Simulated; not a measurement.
# Collinear magnetic orders of LiMnF4, part 2 of 2

A self-consistent run ends on one state, which hangs on the start. Several orders of LiMnF4 are therefore started and their energies compared.

Plane-wave spin-polarised DFT; first run at PBEsol with U = 4 eV on Mn d; each input names its own settings.

So far, largest site moment (μB): step 2 (order 1, typed as ferro +) 3.25; step 3 (order 2, typed as antiferro q=(1/2,1/2,1/2) +−) 3.24; step 4 (start 3: antiferro q=(0,0,1/2) +−) 3.24; step 5 (order 4, typed as antiferro q=(0,1/2,1/2) +−) 3.24.

## Step 6: Start 5: antiferro q=(1/2,1/2,0) +−

Level of this step: PBEsol with U = 4 eV on Mn d; plane-wave spin-polarised DFT, collinear, default PAW files, self-consistent single point.

To compare like with like, the orbital state of the lowest run so far is carried over.

The cell is doubled to 12 atoms to hold this order.

This run holds the same structure in another cell (a 4.528 → 9.057 Å, b 9.057 → 6.563 Å, c 5.391 → 3.119 Å, α 35.3 → 93.3°, β 88.9 → 92.4°, γ 87.1 → 43.6°).

File input.yaml:

```yaml
crystal:
  lattice:
    - [6.5632271806, -6.2409843, 0.0]
    - [6.5632271806, 0.0, 0.0]
    - [-0.1775902167, 0.0, 3.1137559611]
  atoms:
    - { symbol: Li, position: [0.0, 0.5, 0.0] }
    - { symbol: Li, position: [0.5, 0.5, 0.0] }
    - { symbol: Mn, position: [0.0, 0.0, 0.5], spin: 4.5 }
    - { symbol: Mn, position: [0.5, 0.0, 0.5], spin: -4.5 }
    - { symbol: F, position: [0.79304936, 0.70695064, 0.5] }
    - { symbol: F, position: [0.29304936, 0.70695064, 0.5] }
    - { symbol: F, position: [0.20695064, 0.29304936, 0.5] }
    - { symbol: F, position: [0.70695064, 0.29304936, 0.5] }
    - { symbol: F, position: [0.0, 0.19548876, 0.96662541] }
    - { symbol: F, position: [0.5, 0.19548876, 0.96662541] }
    - { symbol: F, position: [0.0, 0.80451124, 0.03337459] }
    - { symbol: F, position: [0.5, 0.80451124, 0.03337459] }
magnetization:
  spin_polarized: true
kpoints:
  mp_grid: { grid: [4, 8, 10] }
hamiltonian:
  xc: pbesol
  hubbard:
    occupation_matrices:
      a1_more:
        matrix:
          - [0.8369, 0.1223, 0.0, -0.2268, 0.0]
          - [0.1223, 0.8981, 0.0, 0.1678, 0.0]
          - [0.0, 0.0, 0.9966, 0.0, 0.0007]
          - [-0.2268, 0.1678, 0.0, 0.6751, 0.0]
          - [0.0, 0.0, 0.0007, 0.0, 0.996]
      a1_less:
        matrix:
          - [0.1105, -0.0275, 0.0, 0.0874, 0.0]
          - [-0.0275, 0.1465, 0.0, -0.0354, 0.0]
          - [0.0, 0.0, 0.086, 0.0, -0.012]
          - [0.0874, -0.0354, 0.0, 0.1688, 0.0]
          - [0.0, 0.0, -0.012, 0.0, 0.0833]
    sites:
      - { site: 2, l: d, u_eff: 4.0, starting_ns: [{ spin: up, occupation_matrix: a1_more }, { spin: down, occupation_matrix: a1_less }] }
      - { site: 3, l: d, u_eff: 4.0, starting_ns: [{ spin: up, occupation_matrix: a1_less }, { spin: down, occupation_matrix: a1_more }] }
    projectors: ortho-atomic
scf:
  occupations: { method: fermi_dirac, width: 0.05 }
  lower_state_search: "off"
checkpoint:
  write: ground.run
  compress: false
  write_wavefunctions: false
  write_every: 100000
```

Run with:

```
$ dft run input.yaml --threads 4 --pin off --max-ram 8192MiB --backend cpu --events-out ev --progress --plain --runs-dir out
```

Numbers of over 12 decimals in the logs are rounded to 6 here.

What it wrote:

```text
[...]
Crystal: 12 atoms, lattice volume = 127.543 Å³
Basis set: ecut = 420 eV, 2495 PW (Γ)
Bands: 63, of which v1, the nominal top of the filled ones, is band 46 counted from 1 (45 counted from 0)
Symmetry: 4 space group operations
[...]
k-points: 106 of 320
[...]
Starting moments: Σ|m| = 9 μB on 2 of 12 sites
[...]
Free energy (F): -14552.578707 eV
[...]
Internal energy: -14552.578707 eV  (E = F + TS)
E sigma→0 (E₀):  -14552.578707 eV
Fermi energy:    4.667494 eV
[...]
--- Specified on-site occupations, and those of the state reported ---
  electrons in the specified blocks: 9.9956 specified, 9.9957 found
[...]
Occupation matrices written to <dir>
[key lines of the parts left out:]
SCF converged after 13 iterations
Magnetization: 0.0000 μB (46.0000 up, 46.0000 down)
```

Wall time 21 s (4 threads of Arm Neoverse V1, shared host); peak memory 1.4 GiB.

The run ends antiferromagnetic, with moments up to 3.25 μB.

## Step 7: Order 6, typed as ferro +

The same order again, its shells started from the orbital state of the lowest run.

File input.yaml:

```yaml
crystal:
  lattice:
    - [3.2816135903, -3.12049215, 0.0]
    - [3.2816135903, 3.12049215, 0.0]
    - [-0.1775902167, 0.0, 3.1137559611]
  atoms:
    - { symbol: Li, position: [0.5, 0.5, 0.0] }
    - { symbol: Mn, position: [0.0, 0.0, 0.5], spin: 4.5 }
    - { symbol: F, position: [0.29304936, 0.70695064, 0.5] }
    - { symbol: F, position: [0.70695064, 0.29304936, 0.5] }
    - { symbol: F, position: [0.19548876, 0.19548876, 0.96662541] }
    - { symbol: F, position: [0.80451124, 0.80451124, 0.03337459] }
magnetization:
  spin_polarized: true
kpoints:
  mp_grid: { grid: [8, 8, 10] }
hamiltonian:
  xc: pbesol
  hubbard:
    occupation_matrices:
      a1_more:
        matrix:
          - [0.8368, 0.1224, 0.0, -0.2269, 0.0]
          - [0.1224, 0.898, 0.0, 0.168, 0.0]
          - [0.0, 0.0, 0.9966, 0.0, 0.0007]
          - [-0.2269, 0.168, 0.0, 0.6749, 0.0]
          - [0.0, 0.0, 0.0007, 0.0, 0.996]
      a1_less:
        matrix:
          - [0.1105, -0.0275, 0.0, 0.0874, 0.0]
          - [-0.0275, 0.1466, 0.0, -0.0354, 0.0]
          - [0.0, 0.0, 0.0861, 0.0, -0.012]
          - [0.0874, -0.0354, 0.0, 0.1688, 0.0]
          - [0.0, 0.0, -0.012, 0.0, 0.0834]
    sites:
      - { site: 1, l: d, u_eff: 4.0, starting_ns: [{ spin: up, occupation_matrix: a1_more }, { spin: down, occupation_matrix: a1_less }] }
    projectors: ortho-atomic
scf:
  occupations: { method: fermi_dirac, width: 0.05 }
  lower_state_search: "off"
checkpoint:
  write: ground.run
  compress: false
  write_wavefunctions: false
  write_every: 100000
```

What it wrote:

```text
[...]
Crystal: 6 atoms, lattice volume = 63.771 Å³
Basis set: ecut = 420 eV, 1257 PW (Γ)
Bands: 32, of which v1, the nominal top of the filled ones, is band 23 counted from 1 (22 counted from 0)
Symmetry: 4 space group operations
[...]
k-points: 186 of 640
[...]
Starting moments: Σ|m| = 4.5 μB on 1 of 6 sites
[...]
Free energy (F): -7276.289187 eV
[...]
Internal energy: -7276.289187 eV  (E = F + TS)
E sigma→0 (E₀):  -7276.289187 eV
Fermi energy:    4.634890 eV
[...]
--- Specified on-site occupations, and those of the state reported ---
  electrons in the specified blocks: 4.9977 specified, 4.9977 found
[...]
Occupation matrices written to <dir>
[key lines of the parts left out:]
SCF converged after 14 iterations
Magnetization: 4.0000 μB (25.0000 up, 21.0000 down)
```

Wall time 19 s (4 threads); peak memory 0.84 GiB; 73 s of CPU time.

The run ends ferromagnetic, with moments up to 3.25 μB.

It ends on the same state as the earlier run of this order.

## Step 8: Order 7, typed as antiferro q=(0,1/2,1/2) +−

The same order again, its shells started from the orbital state of the lowest run.

File input.yaml:

```yaml
crystal:
  lattice:
    - [3.2816135903, -3.12049215, 0.0]
    - [6.5632271806, 6.2409843, 0.0]
    - [3.1040233736, 3.12049215, 3.1137559611]
  atoms:
    - { symbol: Li, position: [0.5, 0.25, 0.0] }
    - { symbol: Li, position: [0.5, 0.75, 0.0] }
    - { symbol: Mn, position: [0.0, 0.75, 0.5], spin: 4.5 }
    - { symbol: Mn, position: [0.0, 0.25, 0.5], spin: -4.5 }
    - { symbol: F, position: [0.29304936, 0.10347532, 0.5] }
    - { symbol: F, position: [0.29304936, 0.60347532, 0.5] }
    - { symbol: F, position: [0.70695064, 0.89652468, 0.5] }
    - { symbol: F, position: [0.70695064, 0.39652468, 0.5] }
    - { symbol: F, position: [0.19548876, 0.614431675, 0.96662541] }
    - { symbol: F, position: [0.19548876, 0.114431675, 0.96662541] }
    - { symbol: F, position: [0.80451124, 0.385568325, 0.03337459] }
    - { symbol: F, position: [0.80451124, 0.885568325, 0.03337459] }
magnetization:
  spin_polarized: true
kpoints:
  mp_grid: { grid: [7, 6, 10] }
hamiltonian:
  xc: pbesol
  hubbard:
    occupation_matrices:
      a1_more:
        matrix:
          - [0.8368, 0.1224, 0.0, -0.2269, 0.0]
          - [0.1224, 0.898, 0.0, 0.168, 0.0]
          - [0.0, 0.0, 0.9966, 0.0, 0.0007]
          - [-0.2269, 0.168, 0.0, 0.6749, 0.0]
          - [0.0, 0.0, 0.0007, 0.0, 0.996]
      a1_less:
        matrix:
          - [0.1105, -0.0275, 0.0, 0.0874, 0.0]
          - [-0.0275, 0.1466, 0.0, -0.0354, 0.0]
          - [0.0, 0.0, 0.0861, 0.0, -0.012]
          - [0.0874, -0.0354, 0.0, 0.1688, 0.0]
          - [0.0, 0.0, -0.012, 0.0, 0.0834]
    sites:
      - { site: 2, l: d, u_eff: 4.0, starting_ns: [{ spin: up, occupation_matrix: a1_more }, { spin: down, occupation_matrix: a1_less }] }
      - { site: 3, l: d, u_eff: 4.0, starting_ns: [{ spin: up, occupation_matrix: a1_less }, { spin: down, occupation_matrix: a1_more }] }
    projectors: ortho-atomic
scf:
  occupations: { method: fermi_dirac, width: 0.05 }
  lower_state_search: "off"
checkpoint:
  write: ground.run
  compress: false
  write_wavefunctions: false
  write_every: 100000
```

What it wrote:

```text
[...]
Crystal: 12 atoms, lattice volume = 127.543 Å³
Basis set: ecut = 420 eV, 2507 PW (Γ)
Bands: 63, of which v1, the nominal top of the filled ones, is band 46 counted from 1 (45 counted from 0)
Symmetry: 2 space group operations
[...]
k-points: 212 of 420
[...]
Starting moments: Σ|m| = 9 μB on 2 of 12 sites
[...]
Free energy (F): -14552.563905 eV
[...]
Internal energy: -14552.563905 eV  (E = F + TS)
E sigma→0 (E₀):  -14552.563905 eV
Fermi energy:    4.547868 eV
[...]
--- Specified on-site occupations, and those of the state reported ---
  electrons in the specified blocks: 9.9954 specified, 9.9953 found
[...]
Occupation matrices written to <dir>
[key lines of the parts left out:]
SCF converged after 13 iterations
Magnetization: 0.0000 μB (46.0000 up, 46.0000 down)
```

Wall time 45 s (4 threads); peak memory 2.4 GiB.

The run ends antiferromagnetic, with moments up to 3.24 μB, 1.21 meV an atom above the first run in free energy.

It ends on the same state as the earlier run of this order.

## Step 9: Order 8, typed as antiferro q=(0,0,1/2) +−

An open shell under U can end in several orbital states, so this order is run again from the occupation matrices of the lowest run so far.

input.yaml, the sections that differ from step 8:

```yaml
crystal:
  lattice:
    - [3.2816135903, -3.12049215, 0.0]
    - [3.2816135903, 3.12049215, 0.0]
    - [-0.3551804334, 0.0, 6.2275119222]
  atoms:
    - { symbol: Li, position: [0.5, 0.5, 0.0] }
    - { symbol: Li, position: [0.5, 0.5, 0.5] }
    - { symbol: Mn, position: [0.0, 0.0, 0.25], spin: 4.5 }
    - { symbol: Mn, position: [0.0, 0.0, 0.75], spin: -4.5 }
    - { symbol: F, position: [0.29304936, 0.70695064, 0.25] }
    - { symbol: F, position: [0.29304936, 0.70695064, 0.75] }
    - { symbol: F, position: [0.70695064, 0.29304936, 0.25] }
    - { symbol: F, position: [0.70695064, 0.29304936, 0.75] }
    - { symbol: F, position: [0.19548876, 0.19548876, 0.483312705] }
    - { symbol: F, position: [0.19548876, 0.19548876, 0.983312705] }
    - { symbol: F, position: [0.80451124, 0.80451124, 0.016687295] }
    - { symbol: F, position: [0.80451124, 0.80451124, 0.516687295] }
kpoints:
  mp_grid: { grid: [8, 8, 5] }
# magnetization, hamiltonian, scf, checkpoint: as in step 8
```

What it wrote:

```text
[...]
Crystal: 12 atoms, lattice volume = 127.543 Å³
Basis set: ecut = 420 eV, 2519 PW (Γ)
Bands: 63, of which v1, the nominal top of the filled ones, is band 46 counted from 1 (45 counted from 0)
Symmetry: 4 space group operations
[...]
k-points: 93 of 320
[...]
Starting moments: Σ|m| = 9 μB on 2 of 12 sites
[...]
Free energy (F): -14552.563862 eV
[...]
Internal energy: -14552.563862 eV  (E = F + TS)
E sigma→0 (E₀):  -14552.563862 eV
Fermi energy:    4.517586 eV
[...]
--- Specified on-site occupations, and those of the state reported ---
  electrons in the specified blocks: 9.9954 specified, 9.9954 found
[...]
Occupation matrices written to <dir>
[key lines of the parts left out:]
SCF converged after 13 iterations
Magnetization: 0.0000 μB (46.0000 up, 46.0000 down)
```

The job ended after 39 s (4 threads; peak memory 1.4 GiB).

The run ends antiferromagnetic, with moments up to 3.24 μB, 1.21 meV an atom above the first run in free energy.

It ends on the same state as the earlier run of this order.

## Step 10: Run 9 (antiferro q=(1/2,1/2,1/2) +−)

The same order again, its shells started from the orbital state of the lowest run.

input.yaml, the sections that differ from step 9:

```yaml
crystal:
  lattice:
    - [6.5632271806, -6.2409843, 0.0]
    - [6.5632271806, 0.0, 0.0]
    - [3.1040233736, -3.12049215, 3.1137559611]
  atoms:
    - { symbol: Li, position: [0.0, 0.5, 0.0] }
    - { symbol: Li, position: [0.5, 0.5, 0.0] }
    - { symbol: Mn, position: [0.75, 0.0, 0.5], spin: 4.5 }
    - { symbol: Mn, position: [0.25, 0.0, 0.5], spin: -4.5 }
    - { symbol: F, position: [0.54304936, 0.70695064, 0.5] }
    - { symbol: F, position: [0.04304936, 0.70695064, 0.5] }
    - { symbol: F, position: [0.95695064, 0.29304936, 0.5] }
    - { symbol: F, position: [0.45695064, 0.29304936, 0.5] }
    - { symbol: F, position: [0.516687295, 0.19548876, 0.96662541] }
    - { symbol: F, position: [0.016687295, 0.19548876, 0.96662541] }
    - { symbol: F, position: [0.983312705, 0.80451124, 0.03337459] }
    - { symbol: F, position: [0.483312705, 0.80451124, 0.03337459] }
kpoints:
  mp_grid: { grid: [7, 7, 14] }
# magnetization, hamiltonian, scf, checkpoint: as in step 9
```

What it wrote:

```text
[...]
Crystal: 12 atoms, lattice volume = 127.543 Å³
Basis set: ecut = 420 eV, 2479 PW (Γ)
Bands: 63, of which v1, the nominal top of the filled ones, is band 46 counted from 1 (45 counted from 0)
Symmetry: 4 space group operations
[...]
k-points: 200 of 686
[...]
Starting moments: Σ|m| = 9 μB on 2 of 12 sites
[...]
Free energy (F): -14552.563555 eV
[...]
Internal energy: -14552.563555 eV  (E = F + TS)
E sigma→0 (E₀):  -14552.563555 eV
Fermi energy:    4.488707 eV
[...]
--- Specified on-site occupations, and those of the state reported ---
  electrons in the specified blocks: 9.9954 specified, 9.9953 found
[...]
Occupation matrices written to <dir>
[key lines of the parts left out:]
SCF converged after 13 iterations
Magnetization: 0.0000 μB (46.0000 up, 46.0000 down)
```

It took 42 s on 4 threads; peak memory 2.3 GiB.

The run ends antiferromagnetic, with moments up to 3.24 μB, 1.23 meV an atom above the first run in free energy.

It ends on the same state as the earlier run of this order.

## Step 11: Ranking

Lowest of the starts tried; no proof of the ground state. Ranking, by row:

```csv
typed order,final state,order kept,energy over the lowest (meV an atom),energy (meV a magnetic atom),largest moment (μB),net moment (μB a cell),atoms
"antiferro q=(1/2,1/2,0) +-",antiferromagnetic,yes,0,0,3.251,0,12
ferro +,ferromagnetic,yes,0.028,0.167,3.252,4,6
"antiferro q=(0,1/2,1/2) +-",antiferromagnetic,yes,1.234,7.401,3.245,0,12
"antiferro q=(0,0,1/2) +-",antiferromagnetic,yes,1.237,7.423,3.244,0,12
"antiferro q=(1/2,1/2,1/2) +-",antiferromagnetic,yes,1.263,7.576,3.245,0,12
```

## Step 12: Against a Heisenberg model

Couplings from a run on the lowest state (constrained moments), the nearest shells, then any above a tenth of the largest J:

```csv
pair,distance (Å),mean J (meV),range within the shell (meV)
Mn–Mn,3.12,2.74,0
Mn–Mn,4.53,-0.0146,0
Mn–Mn,5.39,-0.0145,0
Mn–Mn,5.60,0.00318,0
Mn–Mn,6.24,-0.0161,0.067
Mn–Mn,6.56,-4.9e-4,0
Mn–Mn,6.98,-0.00268,0
Mn–Mn,7.10,0.0021,0
```

With E = −Σ J e·e over ordered pairs, summed pair by pair out to 11.77 Å, the orders cost (meV a magnetic atom):

```
                 typed order  self-consistent  from the couplings
  antiferro q=(1/2,1/2,0) +-              0.0                 0.0
                     ferro +              0.2                 0.2
  antiferro q=(0,1/2,1/2) +-              7.4                10.9
    antiferro q=(0,0,1/2) +-              7.4                11.1
antiferro q=(1/2,1/2,1/2) +-              7.6                11.0
```

## Step 13: Summary of results

| Property | Result |
| --- | --- |
| lowest state found | antiferromagnetic (typed antiferro q=(1/2,1/2,0) +−) |
| largest site moment in that state | 3.25 μB |
| net moment a cell in that state | 0 μB |
| next state | ferromagnetic, 0.167 meV a magnetic atom higher |

Of the runs that finished, the antiferromagnetic state from the start «antiferro q=(1/2,1/2,0) +−» lies lowest, with moments up to 3.25 μB, 0.17 meV a magnetic atom below the next, a ferromagnetic state. The two lowest states lie so close that the mesh, the functional or spin–orbit coupling could swap them. The moments on Mn change by no more than 1 % between the orders, so they keep their size. A coupling run on the lowest state with moments reads a negative rotation (-0.23 meV a cell at q = (0.25, -0.12, 0.00) of its cell, a point of a coarse mesh), so another order, collinear or not, may lie lower; for orders in the ranking the self-consistent energies outweigh this reading. The couplings rank the orders otherwise than the self-consistent runs; why was not tested.

What this leaves open: The k meshes of the cells are not all equivalent, which blurs small differences. Only 5 distinct collinear end states were compared; further patterns, canted and longer-period orders are not in the ranking. The cell is a computed entry of a database, at its computed volume; whether it is the phase that this substance takes at low temperature was not checked, so the results belong to this structure alone. The program's own search for lower states was off in the run that this rests on.

[Logs and program files are shortened in this print: banners, set-up blocks, solver, clock and traceback lines can be left out without a mark of their own.]

[Logs are printed without paths, hosts, clocks, repeated set-up lines and the standing remarks that a program may print on its own settings, such as how far it seeks lower states.]

[Hosts, paths, dates, database ids (printed as entryN), source tags and the programs' standing remarks are cut or masked in the printed files.]

[Where a cell is said to come from a database of computed structures, the database is the Materials Project.]
